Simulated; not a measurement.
# Charge state 0 of Sb_Ga in GaN (F-43m), part 2 of 2

Aim: the structure, spin and electronic states of Sb_Ga in GaN (F-43m) with charge 0. The model is a cell of 54 host atoms with 1 Ga taken out and 1 Sb put in.

Plane-wave PAW DFT, r2SCAN; relaxation and single points of a defect supercell.

So far: The structure; Geometry, r2SCAN.

## (3) Single point on the relaxed structure

Level of this step: plane-wave PAW DFT, r2SCAN; single point of a neutral defect supercell on the structure relaxed with r2SCAN; PAW set soft_1.

This run also reports how far each state near the gap is spread, and the spin density at the nuclei.

q0_M2.point/input.yaml

```yaml
crystal:
  checkpoint: "../q0_M2.relax.run"
  host: checkpoint
basis:
  ecutwfc: 500
  xc_grid: 2
hamiltonian:
  xc: r2scan
  pseudopotentials: { kind: paw, paw: { folder: soft_1 } }
kpoints:
  mp_grid: { grid: [2, 2, 2], shift: [0.5, 0.5, 0.5] }
magnetization:
  spin_polarized: true
  initial_magnetization: 2
  spin_locking: { lock_magnetization: hard }
scf:
  occupations: { method: fixed }
  max_iter: 100
output:
  forces: true
  eigenvalues: true
  charged_corrections:
    epsilon: 6.0
    static_epsilon: 10.56
    defect_position: [0.333333, 0.666667, 0.666667]
  eigenstates: { localisation: true }
  populations: true
  efg: {}
  band_densities: [{ bands: [v1, v1] }, { bands: [c1, c1] }]
  write_density: true
  write_potential: true
  volumetric_format: npy
checkpoint:
  read: "../q0_M2.relax.run"
  write: "../q0_M2.point.run"
  compress: false
  write_wavefunctions: false
  write_every: 100000
```

Run with:

```bash
dft run input.yaml --threads 4 --pin off --max-ram 15073MiB --backend cpu --events-out ev --progress --plain --runs-dir out
```

Numbers of over 12 decimals in the logs are rounded to 6 here.

The log of the run:

```text
[...]
crystal.checkpoint: the structure is that of <dir>, a `relax` run, at its step 15: its result, under r2scan at a charge of 0 e; 54 atoms read, 0 with a starting moment; crystal.structure_sha256 for this input is
Sb: output.efg is read without spin–orbit coupling, which moves field gradients at and beside such atoms by some per cent and up to a factor of two; PAW files take it under magnetization.noncollinear and magnetization.spin_orbit
[...]
Crystal: 54 atoms, lattice volume = 614.353 Å³
Basis set: ecut = 500 eV, 15593 PW (Γ), exchange–correlation on 144×144×144 points (8 copies of the dense FFT grid, shifted against one another)
Bands: 299, of which v1, the nominal top of the filled ones, is band 244 counted from 1 (243 counted from 0)
Symmetry: 1 space group operations
[...]
k-points: 4 of 8 (time reversal used)
[...]
Stability of the state it starts from, as read at its close in the collinear treatment: not read, because the mixer in use, unlike msr1, does not test its closes by its own steps (another_mixer); its run was given moments
Starting moments: Σ|m| = 2 μB on 54 of 54 sites; this step starts from the density that it was given
[...]
SCF iter   1: F=—  HF=-115465.030796 eV  |F-HF|=—  |Δ(HF+E_count)|=         —  Δρ=1.45e-6 (↑1.43e-6 ↓1.45e-6)  dr2=3.46e-8  dr2_τ=1.49e-10  dr2_m=5.38e-11  M=2.000 μB ∫|m|=2.167 μB  β_m=1.20  ethr=2.24e-11  ⟨swp⟩=3.0  Hψ=5887  notcnv=0
[...]
SCF iter   2: F=-115465.030796 eV  HF=-115465.030796 eV  |F-HF|=6.71e-9  |Δ(HF+E_count)|=   5.15e-9  Δρ=1.04e-6 (↑1.04e-6 ↓1.04e-6)  dr2=1.99e-8  dr2_τ=7.88e-11  dr2_m=3.97e-12  M=2.000 μB ∫|m|=2.167 μB  ethr=7.09e-12  ⟨swp⟩=6.0  Hψ=12028  notcnv=0
SCF 1 converged in 2 iterations: F = -115465.030796 eV  dr2 = 1.99e-8
[...]
this state was not tested for a lower state beside it, because the mixer in use, unlike msr1, does not test its closes by its own steps (another_mixer; see scf.mixing.algorithm and scf.lower_state_search)
SCF converged after 2 iterations
Magnetization: 2.0000 μB (245.0000 up, 243.0000 down)
Absolute magnetization: 2.1737 μB (∫|ρ↑−ρ↓|, with the PAW one-centre terms)
[...]
Per-site moments (μB) at R_I (Å): [(0.000835852, 0.801092), (0.00294934, 0.801139), (0.000892833, 0.800858), [... 51 left out ...]
Free energy (F): -115465.030796 eV
[...]
Internal energy: -115465.030796 eV  (E = F + TS)
E sigma→0 (E₀):  -115465.030796 eV
Fermi energy:    12.511244 (↑ 12.827586, ↓ 9.632792) eV
[...]
--- Forces (eV/Å), atoms counted from 1 ---
  atom   1  Ga     0.00001576    -0.00092518     0.00064204
  atom   2  N      0.00015227    -0.00035797    -0.00133570
  [... 15 atoms left out ...]
  atom  18  N     -0.00736386     0.00948786    -0.00706734
  [... 4 atoms left out ...]
  atom  23  Ga    -0.00033360    -0.00223331    -0.00126919
  [... 6 atoms left out ...]
  atom  30  N      0.00313928    -0.00217823    -0.00177196
  atom  31  Ga    -0.00043638     0.00087252     0.00239663
  [... 1 atom left out ...]
  atom  33  Ga    -0.00242927     0.00009615     0.00272826
  atom  34  N     -0.00256647    -0.00003678    -0.00591565
  atom  35  Sb     0.01036362    -0.00495144    -0.00039629
  atom  36  N      0.00026571     0.00412885    -0.00688196
  [... 14 atoms left out ...]
  atom  51  Ga    -0.00091642     0.00051937    -0.00109970
  [... 1 atom left out ...]
  atom  53  Ga     0.00009688     0.00173462     0.00013320
  [... 1 atom left out ...]
  max |Σ_I F_I| component: 1.04e-3 eV/Å
--- PAW observables at the nuclei: V_zz in 10²¹ V/m², potentials from the cell's mean, atoms counted from 1 ---
  [... 34 lines on atoms farther from the defect left out ...]
  atom  18  N  V_zz =    +0.989682   η = 0.9994   by run symmetry: allowed
            electrostatic potential = -518.381227 V   contact ρ = 1414.017095 e/Å³   contact ρ_s (e/Å³): all electrons +1.710309, valence +2.013609
  [... 8 lines on atoms farther from the defect left out ...]
  atom  23  Ga V_zz =    -1.308347   η = 0.4333   by run symmetry: allowed
[...]
atom  30  N  V_zz =    -0.990255   η = 0.9940   by run symmetry: allowed
[...]
atom  31  Ga V_zz =    +0.987731   η = 0.5992   by run symmetry: allowed
[...]
atom  33  Ga V_zz =    +1.186534   η = 0.4540   by run symmetry: allowed
[...]
atom  34  N  V_zz =    +1.503422   η = 0.2972   by run symmetry: allowed
[...]
atom  35  Sb V_zz =   -24.557415   η = 0.2552   by run symmetry: allowed
[...]
atom  36  N  V_zz =    +1.481850   η = 0.2777   by run symmetry: allowed
[...]
atom  51  Ga V_zz =    -1.388100   η = 0.4898   by run symmetry: allowed
[...]
atom  53  Ga V_zz =    -1.305230   η = 0.4334   by run symmetry: allowed
[...]
--- Band table (eV; the first three rows and the last of 8) ---
[...]
[... further k-points left out ...]
--- Löwdin populations: 54 sites ---
  site symbol       q [e]    m [muB]
     0     Ga     12.1639     0.0046
     1      N      5.8071     0.0038
  [... 15 atoms left out ...]
    17      N      5.8247     0.2965
  [... 4 atoms left out ...]
    22     Ga     12.1817     0.0127
  [... 6 atoms left out ...]
    29      N      5.8247     0.2970
    30     Ga     12.1916     0.0155
  [... 1 atom left out ...]
    32     Ga     12.1926     0.0168
    33      N      5.8369     0.1625
    34     Sb     13.5866     0.4984
    35      N      5.8378     0.1683
  [... 14 atoms left out ...]
    50     Ga     12.1814     0.0131
  [... 1 atom left out ...]
    52     Ga     12.1818     0.0127
  [... 1 atom left out ...]
  spilling = 0.001894 (of n_electrons = 488.000000)
--- Band densities, each state counted as filled ---
  window                                       electrons  max residual (eV)  cut levels
  bands: [v1, v1]                    1.000000 + 1.000000             2.1e-5           0
  bands: [c1, c1]                    1.000000 + 1.000000             2.8e-5           0
```

Wall time 2.1 min (4 threads of Arm Neoverse V2, shared host); peak memory 4.8 GiB.

From eigenstates.tsv, first k-point; energies on the run's zero. The participation number counts the atoms that a state is spread over, of 54; bands count from 0.

```csv
spin,band,energy (eV),occupation,participation,largest share on,share
down,237,8.912,1.00,31.7,N10,0.06
down,238,8.941,1.00,29.8,N20,0.06
down,239,9.162,1.00,37.0,N32,0.04
down,240,9.168,1.00,36.4,N42,0.04
down,241,9.624,1.00,35.4,N32,0.04
down,242,9.633,1.00,35.2,N2,0.04
down,243,12.195,0.00,20.8,Sb35,0.12
down,244,13.143,0.00,21.9,Sb35,0.13
down,245,13.738,0.00,17.8,Sb35,0.19
down,246,14.098,0.00,27.2,Sb35,0.13
down,247,14.294,0.00,44.5,Sb35,0.06
up,239,9.117,1.00,36.1,N32,0.04
up,240,9.123,1.00,35.4,N50,0.04
up,241,9.580,1.00,34.0,N40,0.04
up,242,9.586,1.00,33.7,N2,0.04
up,243,11.211,1.00,8.6,Sb35,0.20
up,244,12.539,1.00,12.2,Sb35,0.24
up,245,12.895,0.00,42.2,Sb35,0.08
up,246,13.812,0.00,15.7,Sb35,0.19
up,247,14.184,0.00,31.1,Sb35,0.11
up,248,14.394,0.00,51.8,Ga9,0.03
up,249,14.542,0.00,48.0,Ga11,0.04
```

Under r2SCAN at the first k-point of a 2×2×2 shifted mesh, the highest filled state is spin up, spread over 12 of 54 atoms, and the lowest empty one, 0.34 eV below it, is spin down, spread over 21 of 54 atoms.

Löwdin populations of the atoms near the centre, and their excess over far atoms of the same element, which can also hold differences between inequivalent host sites (the log counts sites from 0):

```csv
atom,distance from the centre (Å),electrons,excess
Sb35,0.25,13.587,-
N36,2.00,5.838,0.030
N34,2.00,5.837,0.029
N30,2.24,5.825,0.017
N18,2.24,5.825,0.017
Ga31,3.16,12.192,0.027
Ga33,3.16,12.193,0.028
Ga53,3.20,12.182,0.017
```

The largest moments in the atoms' spheres: N30 0.24, N18 0.24, Sb35 0.13, N36 0.13, N34 0.13, N42 0.02 μB.

Isotropic hyperfine couplings from the contact spin densities (Fermi contact term with core polarisation, no dipolar part), the largest:

```csv
atom,isotope,distance from the centre (Å),contact spin density (e/Å³),A (MHz)
Sb35,121Sb,0.25,47.0,3752.8
N36,14N,2.00,1.96,46.8
N34,14N,2.00,1.80,43.2
N30,14N,2.24,1.71,41.0
N18,14N,2.24,1.71,40.9
Ga23,69Ga,3.20,0.261,20.8
Ga53,69Ga,3.20,0.259,20.7
Ga21,69Ga,3.21,0.235,18.7
Ga51,69Ga,3.20,0.234,18.6
Ga27,69Ga,5.50,0.231,18.4
```

Spin density in the ac plane at fractional y = 0.667, through the centre, with atoms of Ga and Sb within 0.45 Å of it.

Ten even steps from '_' (-0.02 e/Å³) to '@' (0.13 e/Å³), each cell a mean:
```
......::::::::........................................
......::------::......................................
........--++++==::....................................
....::..::++##**--....................................
..::--::..==%%@@**::..----............................
....----....==****==..--==::..........................
............::::::--....::::..........................
::......::--==::__..::..............................::
::....::--**%%**--..::::..............................
......::--++%%@@##==::................................
........::--++****--..................................
..........::--==--....................................
............::::::....--==::..........................
......................::--::..........................
......................................................
..................::..................................
......................................................
......................................................
......................................................
......................................................
......................................................
......................................................
......................................................
::................::................................::
```
Columns run along a (9.5 Å), rows up along c (9.5 Å). Atoms in or near the plane, at fractional coordinates: Ga at (0.00, 0.01), Ga at (0.00, 0.33), Ga at (0.00, 0.66), Ga at (0.33, 0.00), Ga at (0.33, 0.34), Sb at (0.31, 0.68), Ga at (0.66, 0.00), Ga at (0.67, 0.33), Ga at (0.67, 0.66).

Valence density in the ac plane at fractional y = 0.667, through the centre, with atoms of Ga and Sb within 0.45 Å of it. It is the smooth field of the valence electrons, not physical close to the nuclei.

Ten steps, logarithmic in the rise over the least value, from '0' (0 e/Å³) to '9' (36 e/Å³), each cell a mean:
```
863100026973100026873100025
332000001442100001332100001
111000000111100000111100000
111100000112110000122110000
122111111112211000122211000
112212343212221112122321122
421112466521121246522221246
951111367741111148962111159
973000146652000026973100026
442100013432000001342100002
111100001111100000111100000
112110000111100000112110000
122211000112211000122221000
112221122112221112112221112
521221247521221246521221246
962111159962111148972111148
973100025873100025873100026
342100001332100001342100001
111100000111100000111100000
112110000122110000122110000
122211000122221000122221000
112221112112321122112221122
621221246521221246521221257
962111159962111159962111159
```
Columns run along a (9.5 Å), rows up along c (9.5 Å). Atoms in or near the plane, at fractional coordinates: Ga at (0.00, 0.01), Ga at (0.00, 0.33), Ga at (0.00, 0.66), Ga at (0.33, 0.00), Ga at (0.33, 0.34), Sb at (0.31, 0.68), Ga at (0.66, 0.00), Ga at (0.67, 0.33), Ga at (0.67, 0.66).

Electrostatic potential energy in the ac plane at fractional y = 0.667, through the centre, with atoms of Ga and Sb within 0.45 Å of it. With pseudopotentials it is smooth inside the atoms' cores, unlike the true potential.

Ten even steps from '_' (-16 eV) to '@' (52 eV), each cell a mean:
```
@@##----====----##@@%%--::====----**@@%%--::====--::**
----::::--====--::====--::--====--::====::::--====--::
--::::----======--::::::----======----::::--========--
==--------------====------============------==========
----------::::::::----------------------::::----------
::--------..______..----::----::::::::--::..----::::::
++::------..________..--------::==##++----------::++##
@@++::----::__________..--==--::==@@@@**----==--::++@@
@@##--------..__________--====--::**@@%%==::--==----##
====::::--==--::________::--====--::==++--::--==----::
::::::--======----::::::----======----::::----======--
==------==========--------============------==========
----::::--------------------------------::::----------
::----::----::::::::----::----::::::::----::::--::::::
++----------::++%%**----------::==##**----------::==##
@@**----==--::++@@@@**::--==--::==@@@@##----==--::==@@
@@%%==::--==--::**@@%%--::--==--::**@@%%==::--==--::**
====--::--====--::--==::::--====--::====--::--====--::
--::::----======----::::----======----::::----======--
==------============------============------==========
----::::--------------::::--------------::::----------
::----::----::::::::--::..----::::::::--::::----::::--
**----------::++##++----------::++##++----------::++%%
@@**::--==--::++@@@@**::--==--::++@@@@**::--==--::++@@
```
Columns run along a (9.5 Å; values clipped at the 3rd and 97th percentile), rows up along c (9.5 Å). Atoms in or near the plane, at fractional coordinates: Ga at (0.00, 0.01), Ga at (0.00, 0.33), Ga at (0.00, 0.66), Ga at (0.33, 0.00), Ga at (0.33, 0.34), Sb at (0.31, 0.68), Ga at (0.66, 0.00), Ga at (0.67, 0.33), Ga at (0.67, 0.66).

From the caveats of place-levels on the r2SCAN run of this state at a 2×2×2 shifted mesh, each cut to its opening words:

- charge 0 (2 μB): its alignment with the host at atomic sites is doubtful: the mean over the far sites moves by +0.0764 eV from their farther parts to their nearer, more than [...]
- charge 0 (2 μB): its moments are held at its close (magnetization.spin_locking), by a field of 0.172 eV a Bohr magneton, and its energy and levels are of the state that this [...]
- charge 0 (2 μB): flagged: stability check not made

## (4) What came out

```json
{
 "charge": "0",
 "total moment": "2.00 μB, locked in the input",
 "energy over the lowest state of this charge, uncorrected": "0.73 eV",
 "energy gained in the first finished relaxation of this state as set up": "2.56 eV, from the randomly displaced start",
 "largest displacement from the ideal sites": "0.29 Å",
 "neighbours of Sb35": "N 2.11, N 2.11, N 2.16, N 2.17, Ga 3.05, Ga 3.05, Ga 3.06, Ga 3.06 Å",
 "move of Sb35 off its site": "0.25 Å",
 "highest filled state at the first k-point": "spin up, spread over 12 of 54 atoms",
 "lowest empty state at the first k-point": "0.34 eV below it, spin down, spread over 21 of 54 atoms",
 "largest contact hyperfine coupling": "3753 MHz (121Sb, Sb35)"
}
```

In words: At charge 0 the cell relaxes by 2.56 eV from its start (a figure that depends in part on that start) in its first finished relaxation; after the last one (r2SCAN) atoms stand up to 0.29 Å from the ideal sites; at the first k-point the highest filled state is spread over 12 of 54 atoms and the lowest empty one lies 0.34 eV below it. place-levels (r2SCAN) holds charge 0 at 0 μB (lowest) and 2 μB (0.73 eV over the lowest), and puts (+1/0) at 2.38 eV and (0/−1) at 2.52 eV (with band filling) above the valence top, with a gap of 2.17 eV. Another run of this charge, with another spin or start, lies 0.73 eV lower under r2SCAN at a 2×2×2 shifted mesh, so this is not the ground state. The energy fell by 2.558 eV from the randomly displaced start; against the sites as typed, N30 ends farthest off, by 0.29 Å, once the mean shift is taken out. Keep in mind: r2SCAN makes the gap too small and tends to spread out bound carriers; spin–orbit coupling, which can matter with heavy atoms, is left out.

[Logs are printed without paths, hosts, clocks, repeated set-up lines and the standing remarks that a program may print on its own settings, such as how far it seeks lower states.]

[Hosts, paths, dates, database ids (printed as entryN), source tags and the programs' standing remarks are cut or masked in the printed files.]

[A defect's name tells the site on which it was built; relaxed atoms can leave that site.]

[For some hosts the program warned that the k-mesh of the response run may be too coarse for force constants and the static dielectric constant; such warnings are not shown here.]
